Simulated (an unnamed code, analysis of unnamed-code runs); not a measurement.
## hole on Cl: energy with the carrier kept on the first site against fraction of the hop, fitted and tested on a withheld row

System: hole on Cl, 24 Na, 8 Cr and 48 Cl in the cell. Cell as run: a = 16.823, b = 16.823, c = 13.790 Å, angles 128.3, 128.3, 89.1°, 80 atoms. From the study “Moving an added hole between Cl sites in Na3CrCl6 (P-31c)”.

Method: energies of the points on the straight line between the two relaxed structures, PBEsol+U (Cr d 4.0 eV, Cl p 6.0 eV); PAW set soft_1 (analysis of the unnamed code runs 0.2.0). Settings shared by all rows: cutoff 420 eV, 1×1×1 k-mesh, smearing width 0.01 eV. The cell carries charge +1 in a uniform background. The top lies between computed points: the barrier is read where straight lines through the two branches cross, near a fraction of 0.49. A straight line need not be the lowest path, so the true barrier at this U can be lower, or higher if the ends can still break their symmetry. The magnetic order was assumed and need not be the ground state. The total moment is locked, so a carrier of the other spin direction was not tried.

Atoms on the straight line between the two relaxed structures; the second site's minimum lies at -0.013 eV.

The table, with one value held back:

```tsv
fraction of the hop	energy with the carrier kept on the first site (eV)
0	0.0000
0.125	0.0365
0.25	0.1377
0.375	?
0.5	0.5106
0.625	0.7724
```

**Question.** What energy with the carrier kept on the first site should the row at fraction of the hop = 0.375 hold? Fit a suitable law to the other rows.

**Law.** A carrier kept on its first site sees a nearly harmonic surface as the atoms move towards the structure of the second site, so its energy rises as λ x² from the minimum, with a cubic term for anharmonicity. In symbols, E = c2 x² + c3 x³, with energy with the carrier kept on the first site in eV.

**Fit.** Least squares on 4 rows gives c2 = 2.32826 and c3 = -0.563355.

```tsv
fraction of the hop	computed	fit	computed − fit
0.125	0.0365	0.03528	0.00122
0.25	0.1377	0.13671	0.00099
0.5	0.5106	0.51165	-0.00105
0.625	0.7724	0.77194	0.00046
```

Carried on to x = 1 the fit gives c2 + c3 = 1.76 eV, an estimate of the reorganisation energy beyond the rows computed; at x = 1/2 it gives 0.512 eV.

**Prediction.** At fraction of the hop = 0.375 the law predicts 0.29770 eV. The computed value is 0.2975 eV, 0.00020 below the prediction (0.1 % of it). The row lies between fitted rows, so this is an interpolation. The miss is smaller than the rms residual of the fit, 0.00097.

Wall times in the study that this comes from, which may hold more runs than are used here (unnamed code, PBEsol+U, spin-polarised, Na3CrCl6, cutoff 420 eV), all on 4 threads of Intel Xeon Platinum 8488C (Sapphire Rapids), shared host:

| run | atoms | charge | k-mesh | runs | wall time |
| --- | --- | --- | --- | --- | --- |
| cell relaxation | 20 | 0 | 5×5×3 | 1 | 85 s |
| relaxation of atoms | 80 | 0 | 1×1×1 | 1 | 1.8 min |
| relaxation of atoms | 80 | +1 | 1×1×1 | 2 | 6 to 10 min each |
| SCF, from a saved state | 80 | +1 | 1×1×1 | 10 | 57 to 86 s each |
| SCF | 80 | +1 | 1×1×1 | 1 | 92 s |

Each time is that of one step. Some steps read the files of earlier runs, which need not all be listed here.

[Logs are printed without paths, hosts, clocks, repeated set-up lines and the standing remarks that a program may print on its own settings, such as how far it seeks lower states.]

[Hosts, paths, dates, database ids (printed as entryN), source tags and the programs' standing remarks are cut or masked in the printed files.]
